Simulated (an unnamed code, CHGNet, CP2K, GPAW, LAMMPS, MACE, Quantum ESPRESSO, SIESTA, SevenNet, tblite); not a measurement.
# Water on Al(111) at 330 K (96 atoms): atom by atom

20 H2O placed at random, at 0.997 g/cm³, on a fixed slab of Al(111), 3 layers of 3 x 4 atoms, a = 4.05 Å, under 10 Å of vacuum; overlaps pushed apart, then 10 ps at 400 K with 12-6 metals of Heinz, Vaia, Farmer and Naik (J. Phys. Chem. C 112, 17281 (2008)); SPC/E water (Berendsen, Grigera and Straatsma, J. Phys. Chem. 91, 6269 (1987)). Snapshot after 20 ps at 330 K and fixed volume.

This is the geometry as built. Method: machine-learned interatomic potential SevenNet l3i5, trained on PBE(+U) plane-wave data; its forces lie 44 % r.m.s. from those of plane-wave PBE on this cell (SevenNet l3i5); published weights, no electronic structure.

Extended XYZ; positions in Å, forces in eV/Å:

```xyz
96
Lattice="8.591 0.000 0.000 0.000 9.920 0.000 0.000 0.000 23.017" Properties=species:S:1:pos:R:3:forces:R:3 pbc="T T T"
Al 1.432 0.827 0.000 -0.002 0.003 -0.022
Al 4.296 0.827 0.000 -0.004 0.004 -0.012
Al 7.160 0.827 0.000 0.005 0.002 -0.021
Al 0.000 3.307 0.000 -0.002 0.000 -0.017
Al 2.864 3.307 0.000 -0.002 -0.002 -0.034
Al 5.728 3.307 0.000 0.000 0.002 -0.016
Al 1.432 5.787 0.000 -0.003 -0.001 -0.014
Al 4.296 5.787 0.000 0.003 0.001 -0.024
Al 7.160 5.787 0.000 -0.002 -0.006 -0.032
Al 0.000 8.267 0.000 -0.001 -0.005 -0.020
Al 2.864 8.267 0.000 0.000 -0.002 -0.006
Al 5.728 8.267 0.000 0.001 0.000 -0.019
Al 0.000 1.653 2.338 -0.006 -0.010 -0.047
Al 2.864 1.653 2.338 0.013 0.001 -0.060
Al 5.728 1.653 2.338 -0.005 0.005 -0.057
Al 1.432 4.133 2.338 -0.003 0.016 -0.016
Al 4.296 4.133 2.338 -0.004 -0.003 -0.024
Al 7.160 4.133 2.338 0.015 0.003 -0.059
Al 0.000 6.614 2.338 0.004 -0.001 -0.055
Al 2.864 6.614 2.338 -0.008 -0.005 -0.048
Al 5.728 6.614 2.338 0.003 0.010 -0.058
Al 1.432 9.094 2.338 0.002 0.006 -0.042
Al 4.296 9.094 2.338 -0.006 -0.002 -0.084
Al 7.160 9.094 2.338 0.000 -0.012 -0.066
Al 0.000 0.000 4.676 0.048 -0.003 -0.028
Al 2.864 0.000 4.676 0.005 -0.036 -0.133
Al 5.728 0.000 4.676 0.023 0.140 0.302
Al 1.432 2.480 4.676 -0.028 -0.032 -0.104
Al 4.296 2.480 4.676 0.018 0.025 -0.226
Al 7.160 2.480 4.676 0.049 0.047 -0.118
Al 0.000 4.960 4.676 0.062 -0.027 -0.176
Al 2.864 4.960 4.676 0.029 0.041 0.034
Al 5.728 4.960 4.676 -0.102 -0.061 -0.125
Al 1.432 7.440 4.676 -0.031 0.001 -0.121
Al 4.296 7.440 4.676 -0.013 -0.052 -0.080
Al 7.160 7.440 4.676 0.009 0.007 -0.115
O 6.290 3.516 12.144 -0.243 0.086 0.588
H 5.717 3.759 11.362 -0.284 -0.131 0.499
H 5.794 3.707 12.992 0.535 -0.145 -1.286
O 2.577 2.082 11.566 -0.197 -0.113 0.502
H 3.376 2.532 11.169 -0.577 0.112 0.068
H 1.997 2.765 12.012 0.496 -0.473 -0.921
O 0.189 7.084 10.898 0.287 -0.678 -0.223
H 0.186 6.234 11.424 0.581 0.340 -0.604
H 0.615 6.923 10.008 -0.337 -0.112 0.909
O 3.403 6.186 9.922 0.351 -0.092 1.089
H 3.503 6.580 9.009 0.223 0.075 0.569
H 3.972 6.694 10.568 -0.537 -0.419 -0.985
O 3.577 9.903 9.878 -0.257 0.127 0.425
H 2.978 0.624 10.358 1.083 -0.329 0.235
H 4.490 0.010 10.286 -0.897 0.472 -0.275
O 0.727 7.769 7.813 -0.355 0.282 0.200
H 0.220 7.184 7.181 0.062 0.654 0.685
H 0.157 8.546 8.080 0.591 -0.945 -0.588
O 5.985 0.890 7.373 -0.169 0.386 -0.516
H 5.878 9.838 7.583 0.321 0.292 0.463
H 6.824 1.232 7.794 -0.042 -0.861 -0.119
O 0.373 4.313 8.456 -0.054 -0.079 0.022
H 8.529 3.422 8.326 0.257 0.754 -0.056
H 8.451 5.010 7.956 -0.248 -0.511 0.504
O 6.242 7.851 10.939 -0.315 0.322 0.174
H 6.281 8.699 11.468 0.069 -0.750 -0.548
H 7.086 7.333 11.079 -0.361 0.789 -0.211
O 4.366 3.484 10.160 0.285 0.037 -0.122
H 4.689 3.224 9.250 -0.418 0.610 0.719
H 3.772 4.285 10.086 0.605 -0.025 -0.473
O 5.504 3.567 7.351 0.046 0.172 0.035
H 5.563 2.569 7.347 -0.448 0.358 -0.111
H 4.545 3.845 7.303 0.192 -0.586 0.139
O 3.445 7.343 7.624 -0.058 -0.395 -0.457
H 2.468 7.543 7.697 -0.076 0.193 -0.251
H 3.594 6.678 6.893 -0.310 0.490 0.244
O 2.830 3.690 7.481 -0.102 -0.041 -0.163
H 2.061 4.255 7.780 0.046 -0.926 0.104
H 2.578 2.724 7.541 0.140 0.647 0.051
O 8.366 1.470 8.297 0.851 0.105 0.598
H 0.591 1.292 7.749 -0.407 -0.103 0.603
H 8.567 1.296 9.261 -0.045 -0.050 -0.887
O 7.256 6.056 7.255 -0.063 -0.509 -0.377
H 6.663 5.327 6.911 0.104 0.469 0.465
H 6.699 6.845 7.514 -0.363 -0.030 0.261
O 2.573 0.730 7.488 -0.380 0.326 -0.062
H 3.265 0.376 6.859 -0.495 0.197 0.809
H 2.775 0.417 8.416 0.900 -0.148 -0.507
O 6.388 0.829 11.140 -0.159 0.158 0.029
H 6.232 1.707 11.592 0.443 -0.615 -0.095
H 7.349 0.570 11.237 -0.357 0.392 0.167
O 0.510 4.072 11.410 -0.491 0.348 -0.114
H 8.190 3.753 11.668 0.470 0.431 -0.370
H 0.521 4.302 10.437 -0.291 -0.537 0.536
O 5.850 8.218 8.096 0.372 0.030 0.056
H 4.864 8.093 7.979 0.257 -0.233 0.339
H 6.080 8.164 9.067 -0.440 -0.016 0.036
O 0.331 9.815 11.313 0.925 0.003 -0.278
H 0.349 8.817 11.251 0.270 0.476 0.089
H 1.264 0.239 11.412 -1.054 -0.331 0.131
```

The network of contacts between molecules at the start is that of the classical potential that made the cell, and needn't be the one that DFT or experiment would give. The functional has no dispersion term, which matters for the binding between molecules or layers.

The r.m.s. force component is 0.357 eV/Å; the longest force, 1.40 eV/Å, acts on H39.

Run time: 20 s on 1 thread of Arm Neoverse N1, shared host (SevenNet, single point, Al9H10O5, 96 atoms).

[Logs are printed without paths, hosts, clocks, repeated set-up lines and the standing remarks that a program may print on its own settings, such as how far it seeks lower states.]

[Hosts, paths, dates, database ids (printed as entryN), source tags and the programs' standing remarks are cut or masked in the printed files.]

[This study's Quantum ESPRESSO runs used version 7.5.]
